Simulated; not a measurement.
## TaBe2 with a Ta vacancy: spectral function in the small cell's zone

How much of the parent's band structure survives the defect in TaBe2 with a Ta vacancy? Spin–orbit coupling is left out of the bands throughout.

Method: DFT, PBEsol, plane-wave PAW, default files, scalar-relativistic.

## Step 1: The host crystal

It takes space group Fd-3m (No. 227, cubic). The conventional cell has a = 6.512 Å, b = 6.512 Å, c = 6.512 Å, α = 90.00°, β = 90.00°, γ = 90.00°. Nearest to Ta lie 12 Be at 2.70 Å and 4 Ta at 2.82 Å. Nearest to Be lie 6 Be at 2.30 Å and 6 Ta at 2.70 Å. Farther neighbours are not listed.

As a file:

```cif
data_structure
_symmetry_space_group_name_H-M 'Fd-3m:1'
_symmetry_Int_Tables_number 227
_cell_length_a 6.5117
_cell_length_b 6.5117
_cell_length_c 6.5117
_cell_angle_alpha 90.000
_cell_angle_beta 90.000
_cell_angle_gamma 90.000
_cell_volume 276.11
loop_
_atom_site_label
_atom_site_type_symbol
_atom_site_symmetry_multiplicity
_atom_site_Wyckoff_symbol
_atom_site_fract_x
_atom_site_fract_y
_atom_site_fract_z
_atom_site_occupancy
Ta1 Ta 8 b 0.00000 0.00000 0.50000 1
Be1 Be 16 c 0.12500 0.12500 0.12500 1
```

## Step 2: The host crystal

The perfect host is the reference for the supercell.

Input file input.yaml:

```yaml
crystal:
  lattice:
    - [0.0, 3.2558657342, 3.2558657342]
    - [3.2558657342, 0.0, 3.2558657342]
    - [3.2558657342, 3.2558657342, 0.0]
  atoms:
    - { symbol: Ta, position: [0.0, 0.0, 0.0] }
    - { symbol: Ta, position: [0.25, 0.25, 0.25] }
    - { symbol: Be, position: [0.625, 0.625, 0.625] }
    - { symbol: Be, position: [0.125, 0.625, 0.625] }
    - { symbol: Be, position: [0.625, 0.625, 0.125] }
    - { symbol: Be, position: [0.625, 0.125, 0.625] }
kpoints:
  mp_grid: { grid: [6, 6, 6] }
scf:
  occupations: { method: fermi_dirac, width: 0.05 }
  n_extra_bands: 4
hamiltonian:
  xc: pbesol
  pseudopotentials: { kind: paw }
output:
  forces: true
  stress: true
```

Started as:

```sh
dft run input.yaml --threads 2 --pin off --max-ram 6144MiB --backend cpu --events-out ev --progress --plain --runs-dir out
```

Numbers of over 12 decimals in the logs are rounded to 6 here.

Log:

```text
scf.n_extra_bands = 4 over 17 filled bands (N_el = 34.0): the run solves 21 bands
Engine: dft, aarch64-unknown-linux-gnu
Pseudopotentials: kind: paw
Pseudopotential: Ta, paw, valence charge 13, recommended cutoff 420 eV (normal), Ta.paw
Pseudopotential: Be, paw, valence charge 2, recommended cutoff 420 eV (normal), Be.paw
Functional definition: PBEsol
  exchange = pbesol_x
  correlation = pbesol_c
Crystal: 6 atoms, lattice volume = 69.029 Å³
Basis set: ecut = 420 eV, 1363 PW (Γ), exchange–correlation on 64×64×64 points (8 copies of the dense FFT grid, shifted against one another)
Bands: 21, of which v1, the nominal top of the filled ones, is band 17 counted from 1 (16 counted from 0)
Symmetry: 48 space group operations
Space group: Fd-3m (ITA 227), of the structure as read, at distance tolerance 4.1e-5 Å
k-points: 16 of 216
Non-local potential: Ta, projectors of the file, l = 0: 3, l = 1: 2, l = 2: 2, l = 3: 1
Non-local potential: Be, projectors of the file, l = 0: 2, l = 1: 2, l = 2: 1
PAW form: soft (Blöchl's): semilocal exchange-correlation on the pseudo side does not see the compensation charge
PAW frozen core: Ta, regenerated for the run's functional, and the local potential with it (the file was generated under x = pbe(κ = 0.804, μ = 0.219515), c = pbe(β = 0.066725))
PAW frozen core: Be, regenerated for the run's functional, and the local potential with it (the file was generated under x = pbe(κ = 0.804, μ = 0.219515), c = pbe(β = 0.066725))
PAW one-centre angular grid: Ta, 590 points (default); XC on 64 Gauss nodes
PAW one-centre angular grid: Be, 110 points (default); XC on 64 Gauss nodes
Initial density: superposition of atomic densities (neutral atoms: chi_scale 0, normalization atom), corrected by the library's trained network
Initial wavefunctions: pseudopotential atomic-orbital guess
Functional: x = pbesol(κ = 0.804, μ = 0.123457), c = pbesol(β = 0.046)
SCF iter   1: F=—  HF=-19975.523901 eV  |F-HF|=—  |Δ(HF+E_count)|=         —  Δρ=4.94e-3  dr2=1.87e-2  ethr=1.77e-3  ⟨swp⟩=6.6  Hψ=1733  notcnv=0
preconditioner: auto → Kerker (q_TF=auto, 2.425 Å⁻¹)  [metal: Δε(μ)=0.090 eV  Ē_g=5.062 eV  σ=0.050 eV  W_gap=0.38  n_scr=14 (ndim 8)  ℏωp=19.0 eV  f_vac=0.000  D(μ)=2.50/eV (n_scr^D=14)]
SCF iter   2: F=—  HF=-19975.520849 eV  |F-HF|=—  |Δ(HF+E_count)|=   3.05e-3  Δρ=2.68e-3  dr2=4.21e-3  ethr=5.49e-5  ⟨swp⟩=1.1  Hψ=465  notcnv=0
SCF iter   3: F=—  HF=-19975.519812 eV  |F-HF|=—  |Δ(HF+E_count)|=   1.04e-3  Δρ=6.80e-4  dr2=4.63e-4  ethr=1.24e-5  ⟨swp⟩=1.1  Hψ=337  notcnv=0
SCF iter   4: F=—  HF=-19975.519692 eV  |F-HF|=—  |Δ(HF+E_count)|=   1.20e-4  Δρ=1.03e-4  dr2=6.62e-6  ethr=1.36e-6  ⟨swp⟩=2.1  Hψ=435  notcnv=0
SCF iter   5: F=—  HF=-19975.519786 eV  |F-HF|=—  |Δ(HF+E_count)|=   9.42e-5  Δρ=1.39e-5  dr2=5.63e-8  ethr=1.95e-8  ⟨swp⟩=2.0  Hψ=468  notcnv=0
SCF iter   6: F=-19975.519786 eV  HF=-19975.519786 eV  |F-HF|=1.75e-9  |Δ(HF+E_count)|=   6.24e-9  Δρ=2.27e-6  dr2=3.43e-9  ethr=1.66e-10  ⟨swp⟩=2.8  Hψ=1121  notcnv=0
SCF 1 converged in 6 iterations: F = -19975.519786 eV  dr2 = 3.43e-9
  greatest PAW one-centre occupation: 1.000 electrons in one spin orbital (limit 2), on the Ta atom at site 1 (counted from 0), in its partial waves of l = 0
SCF converged after 6 iterations
Free energy (F): -19975.519786 eV
Harris-Foulkes:  -19975.519786 eV  (|F-HF|=1.75e-9)
Internal energy: -19975.495982 eV  (E = F + TS)
E sigma→0 (E₀):  -19975.507884 eV
Entropy (-TS):   -0.023804 eV (-3.967 meV/atom)
Fermi energy:    12.667818 eV
--- Per-component energies (eV) ---
  E_band       = -287.066121
  E_kinetic    = 813.695224
  E_local      = -1667.293161  (includes V_loc(G=0)·N_el)
  E_nonlocal   = 52.242920
  E_hartree    = 620.480699
  E_xc         = -512.111454
  E_vxc        = -490.327589  (∫ρ·V_xc dr)
  E_paw        = -16774.269532  (= ΣΔE_a)
  E_vpaw       = -236.346944  (= ΣTr[D̂ρ^β])
  E_aug_tail   = 0.000321  (compensation charges beyond the density's cutoff)
  E_ewald      = -2508.706416
  E_core_change = 0.465418  (= ΣΔE_core)
  E_smearing   = -0.023804  (= −TS)
  E_closure    = -0.000000  (closes the sum)
  Σ components = -19975.519786   (vs F -19975.519786, Δ=0.00e0)
--- Forces (eV/Å), atoms counted from 1 ---
  atom   1  Ta    -0.00000000     0.00000000     0.00000000
  atom   2  Ta    -0.00000000     0.00000000     0.00000000
  atom   3  Be    -0.00000000     0.00000000     0.00000000
  atom   4  Be     0.00000000    -0.00000000     0.00000000
  atom   5  Be     0.00000000     0.00000000    -0.00000000
  atom   6  Be     0.00000000    -0.00000000    -0.00000000
  max |Σ_I F_I| component: 4.63e-17 eV/Å
--- Stress (GPa, compression-positive) ---
       -2.930059      -0.000000      -0.000000
        0.000000      -2.930059      -0.000000
       -0.000000       0.000000      -2.930059
  P = ⅓ Tr σ = -2.9301 GPa (-29.301 kbar)
```

Wall time 0.77 s (2 threads of Arm Neoverse V2, shared host); peak memory 0.33 GiB.

This step gave:

```yaml
free_energy: -19975.5198 eV
energy_at_zero_smearing: -19975.5079 eV
smearing_term_ts: 0.02380 eV
fermi_energy: 12.67 eV
symmetry_operations: 48
pressure: -2.930 GPa
```

At -2.9 GPa the cell is away from the equilibrium volume of this level: left free, it would shrink.

## Step 3: Relaxation

System of this step: Ta7Be16. The cell holds 23 atoms: 7 Ta and 16 Be. Cell: a = 6.512 Å, b = 6.512 Å, c = 6.512 Å, α = 90.0°, β = 90.0°, γ = 90.0°. It derives from TaBe2. How the cell was made: vacancy; removed: Ta. Nearest the centre at fractional (0.500, 0.000, 0.500): Be11 at 2.70 Å, Be15 at 2.70 Å, Be9 at 2.70 Å, Be17 at 2.70 Å, Be13 at 2.70 Å, Be16 at 2.70 Å, Be19 at 2.70 Å, Be12 at 2.70 Å.

Atoms near a foreign or missing neighbour move off the ideal sites, so they are relaxed first.

Input file input.yaml:

```yaml
crystal:
  lattice:
    - [6.5117314684, 0.0, 0.0]
    - [0.0, 6.5117314684, 0.0]
    - [0.0, 0.0, 6.5117314684]
  atoms:
    - { symbol: Ta, position: [0.0, 0.0, 0.0] }
    - { symbol: Ta, position: [0.5, 0.5, 0.0] }
    - { symbol: Ta, position: [0.0, 0.5, 0.5] }
    - { symbol: Ta, position: [0.25, 0.25, 0.25] }
    - { symbol: Ta, position: [0.75, 0.75, 0.25] }
    - { symbol: Ta, position: [0.75, 0.25, 0.75] }
    - { symbol: Ta, position: [0.25, 0.75, 0.75] }
    - { symbol: Be, position: [0.625, 0.625, 0.625] }
    - { symbol: Be, position: [0.125, 0.125, 0.625] }
    - { symbol: Be, position: [0.125, 0.625, 0.125] }
    - { symbol: Be, position: [0.625, 0.125, 0.125] }
    - { symbol: Be, position: [0.625, 0.375, 0.375] }
    - { symbol: Be, position: [0.125, 0.875, 0.375] }
    - { symbol: Be, position: [0.125, 0.375, 0.875] }
    - { symbol: Be, position: [0.625, 0.875, 0.875] }
    - { symbol: Be, position: [0.375, 0.375, 0.625] }
    - { symbol: Be, position: [0.875, 0.875, 0.625] }
    - { symbol: Be, position: [0.875, 0.375, 0.125] }
    - { symbol: Be, position: [0.375, 0.875, 0.125] }
    - { symbol: Be, position: [0.375, 0.625, 0.375] }
    - { symbol: Be, position: [0.875, 0.125, 0.375] }
    - { symbol: Be, position: [0.875, 0.625, 0.875] }
    - { symbol: Be, position: [0.375, 0.125, 0.875] }
kpoints:
  mp_grid: { grid: [6, 6, 6] }
scf:
  occupations: { method: fermi_dirac, width: 0.05 }
  n_extra_bands: 24
hamiltonian:
  xc: pbesol
  pseudopotentials: { kind: paw }
output:
  forces: true
relax:
  f_tol: 0.04
  max_steps: 40
```

Log:

```text
[...]
Crystal: 23 atoms, lattice volume = 276.115 Å³
Basis set: ecut = 420 eV, 5449 PW (Γ), exchange–correlation on 90×90×90 points (8 copies of the dense FFT grid, shifted against one another)
Bands: 86, of which v1, the nominal top of the filled ones, is band 62 counted from 1 (61 counted from 0)
Symmetry: 24 space group operations
[...]
k-points: 20 of 216 (time reversal used)
[...]
SCF iter   1: F=—  HF=-70092.113875 eV  |F-HF|=—  |Δ(HF+E_count)|=         —  Δρ=6.02e-3  dr2=1.77e-1  ethr=1.77e-3  ⟨swp⟩=7.2  Hψ=8257  notcnv=0  defer=125
[...]
SCF iter   6: F=-70092.073829 eV  HF=-70092.073829 eV  |F-HF|=1.37e-7  |Δ(HF+E_count)|=   1.31e-6  Δρ=8.19e-6  dr2=4.26e-7  ethr=5.23e-9  ⟨swp⟩=2.5  Hψ=4868  notcnv=0
SCF 1 converged in 6 iterations: F = -70092.073829 eV  dr2 = 4.26e-7
[...]
relax step   1: F+E_penalty+E_count = -70092.07382888 eV  Δ(F+E_penalty+E_count) = +0.000e0 eV  max|allowed force component| = 8.214e-1 eV/Å  Δτ_max = 0.0000 Å  (6 SCF iters, dr2 threshold 4.00e-5 eV, accepted)
[...]
iter 1 solved again at ethr=1.38e-3 eV; its pass at ethr=3.10e-3 eV (dr2=1.70e0 eV) is discarded
[...]
SCF iter   6: F=-70092.766875 eV  HF=-70092.766875 eV  |F-HF|=3.58e-7  |Δ(HF+E_count)|=   8.01e-7  Δρ=1.12e-5  dr2=8.26e-7  ethr=6.07e-9  ⟨swp⟩=1.6  Hψ=4537  notcnv=0
SCF 2 converged in 6 iterations: F = -70092.766875 eV  dr2 = 8.26e-7
[...]
relax step   2: F+E_penalty+E_count = -70092.76687491 eV  Δ(F+E_penalty+E_count) = -6.930e-1 eV  max|allowed force component| = 2.386e-1 eV/Å  Δτ_max = 0.1950 Å  (6 SCF iters, dr2 threshold 4.22e-5 eV, accepted)
SCF iter   1: F=—  HF=-70092.838260 eV  |F-HF|=—  |Δ(HF+E_count)|=         —  Δρ=3.01e-3  dr2=1.21e-1  ethr=5.01e-4  ⟨swp⟩=3.5  Hψ=3193  notcnv=0  defer=273
[...]
SCF iter   6: F=-70092.819247 eV  HF=-70092.819247 eV  |F-HF|=1.59e-7  |Δ(HF+E_count)|=   8.49e-7  Δρ=6.79e-6  dr2=3.19e-7  ethr=2.89e-9  ⟨swp⟩=2.8  Hψ=5296  notcnv=0
SCF 3 converged in 6 iterations: F = -70092.819247 eV  dr2 = 3.19e-7
relax step   3: F+E_penalty+E_count = -70092.81924711 eV  Δ(F+E_penalty+E_count) = -5.237e-2 eV  max|allowed force component| = 9.029e-2 eV/Å  Δτ_max = 0.0231 Å  (6 SCF iters, dr2 threshold 3.56e-6 eV, accepted)
SCF iter   1: F=—  HF=-70092.837618 eV  |F-HF|=—  |Δ(HF+E_count)|=         —  Δρ=1.97e-3  dr2=5.49e-2  ethr=4.87e-4  ⟨swp⟩=2.8  Hψ=3083  notcnv=0  defer=272
[...]
SCF iter   7: F=-70092.829103 eV  HF=-70092.829103 eV  |F-HF|=2.76e-10  |Δ(HF+E_count)|=   3.75e-9  Δρ=8.85e-7  dr2=2.59e-9  ethr=8.13e-11  ⟨swp⟩=4.0  Hψ=4854  notcnv=0
SCF 4 converged in 7 iterations: F = -70092.829103 eV  dr2 = 2.59e-9
relax step   4: F+E_penalty+E_count = -70092.82910298 eV  Δ(F+E_penalty+E_count) = -9.856e-3 eV  max|allowed force component| = 3.581e-3 eV/Å  Δτ_max = 0.0162 Å  (7 SCF iters, accepted)
SCF converged after 7 iterations
Free energy (F): -70092.829103 eV
[...]
Internal energy: -70092.715575 eV  (E = F + TS)
E sigma→0 (E₀):  -70092.772339 eV
Entropy (-TS):   -0.113528 eV (-4.936 meV/atom)
Fermi energy:    11.318143 eV
[...]
--- Forces (eV/Å), atoms counted from 1 ---
  atom   1  Ta    -0.00000000    -0.00000000    -0.00000000
  atom   2  Ta     0.00000000     0.00000000     0.00000000
  atom   3  Ta    -0.00000000    -0.00000000     0.00000000
  atom   4  Ta    -0.00022755     0.00022755    -0.00022755
  atom   5  Ta     0.00022755    -0.00022755    -0.00022755
  atom   6  Ta     0.00022755     0.00022755     0.00022755
  atom   7  Ta    -0.00022755    -0.00022755     0.00022755
  atom   8  Be    -0.00126422    -0.00358063    -0.00126422
  atom   9  Be    -0.00358063    -0.00126422    -0.00126422
  atom  10  Be    -0.00237381    -0.00237381    -0.00237381
  atom  11  Be    -0.00126422    -0.00126422    -0.00358063
  atom  12  Be    -0.00126422     0.00358063     0.00126422
  atom  13  Be    -0.00358063     0.00126422     0.00126422
  atom  14  Be    -0.00237381     0.00237381     0.00237381
  atom  15  Be    -0.00126422     0.00126422     0.00358063
  atom  16  Be     0.00126422     0.00358063    -0.00126422
  atom  17  Be     0.00358063     0.00126422    -0.00126422
  atom  18  Be     0.00237381     0.00237381    -0.00237381
  atom  19  Be     0.00126422     0.00126422    -0.00358063
  atom  20  Be     0.00126422    -0.00358063     0.00126422
  atom  21  Be     0.00358063    -0.00126422     0.00126422
  atom  22  Be     0.00237381    -0.00237381     0.00237381
  atom  23  Be     0.00126422    -0.00126422     0.00358063
  max |Σ_I F_I| component: 2.97e-17 eV/Å
--- Relaxed structure (4 steps of the walk, 4 accepted, 0 SCFs on fresh bases) ---
  F+E_penalty+E_count = -70092.82910298 eV   max|allowed force component| = 3.581e-3 eV/Å
  atoms:
    - { symbol: Ta, position: [-3.8801699154848e-19, 1.2740856438905299e-19, 0] }
    - { symbol: Ta, position: [0.5, 0.5, 0] }
    - { symbol: Ta, position: [-3.8801699154848005e-19, 0.5, 0.5] }
    - { symbol: Ta, position: [0.266420, 0.233580, 0.266420] }
    - { symbol: Ta, position: [0.733580, 0.766420, 0.266420] }
    - { symbol: Ta, position: [0.733580, 0.233580, 0.733580] }
    - { symbol: Ta, position: [0.266420, 0.766420, 0.733580] }
    - { symbol: Be, position: [0.630175, 0.612758, 0.630175] }
    - { symbol: Be, position: [0.112758, 0.130175, 0.630175] }
    - { symbol: Be, position: [0.122821, 0.622821, 0.122821] }
    - { symbol: Be, position: [0.630175, 0.130175, 0.112758] }
    - { symbol: Be, position: [0.630175, 0.387242, 0.369825] }
    - { symbol: Be, position: [0.112758, 0.869825, 0.369825] }
    - { symbol: Be, position: [0.122821, 0.377179, 0.877179] }
    - { symbol: Be, position: [0.630175, 0.869825, 0.887242] }
    - { symbol: Be, position: [0.369825, 0.387242, 0.630175] }
    - { symbol: Be, position: [0.887242, 0.869825, 0.630175] }
    - { symbol: Be, position: [0.877179, 0.377179, 0.122821] }
    - { symbol: Be, position: [0.369825, 0.869825, 0.112758] }
    - { symbol: Be, position: [0.369825, 0.612758, 0.369825] }
    - { symbol: Be, position: [0.887242, 0.130175, 0.369825] }
    - { symbol: Be, position: [0.877179, 0.622821, 0.877179] }
    - { symbol: Be, position: [0.369825, 0.130175, 0.887242] }
```

The job ended after 52 s (2 threads; peak memory 0.8 GiB; 1.7 min of CPU time).

This run has no spin polarisation although its electron count is odd.

Step by step:

```csv
step,energy less that of the first step (eV),largest force component (eV/Å)
1,0.0000,0.8214
2,-0.6930,0.2386
3,-0.7454,0.0903
4,-0.7553,0.0036
```

The run keeps the 24 symmetry operations that it works with, so distortions that break them were not tested.

The atoms that moved most (Å):

| atom | dx | dy | dz | length |
| --- | --- | --- | --- | --- |
| Ta6 | -0.107 | -0.107 | -0.107 | 0.185 |
| Ta5 | -0.107 | 0.107 | 0.107 | 0.185 |
| Ta7 | 0.107 | 0.107 | -0.107 | 0.185 |
| Ta4 | 0.107 | -0.107 | 0.107 | 0.185 |
| Be20 | -0.034 | -0.080 | -0.034 | 0.093 |
| Be13 | -0.080 | -0.034 | -0.034 | 0.093 |
| Be19 | -0.034 | -0.034 | -0.080 | 0.093 |
| Be8 | 0.034 | -0.080 | 0.034 | 0.093 |

Numbers from this step:

```yaml
free_energy: -70092.8291 eV
energy_at_zero_smearing: -70092.7723 eV
smearing_term_ts: 0.1135 eV
fermi_energy: 11.32 eV
symmetry_operations: 24
```

The relaxation ends 33 meV an atom lower, with a largest force component of 0.0036 eV/Å.

(Part 1 of 3 ends here.)

[Logs are printed without paths, hosts, clocks, repeated set-up lines and the standing remarks that a program may print on its own settings, such as how far it seeks lower states.]

[Hosts, paths, dates, database ids (printed as entryN), source tags and the programs' standing remarks are cut or masked in the printed files.]

[Maps of the electrostatic potential energy from the program leave out the sawtooth potential of an applied field or a dipole correction, so their vacuum need not be flat; work functions include it.]
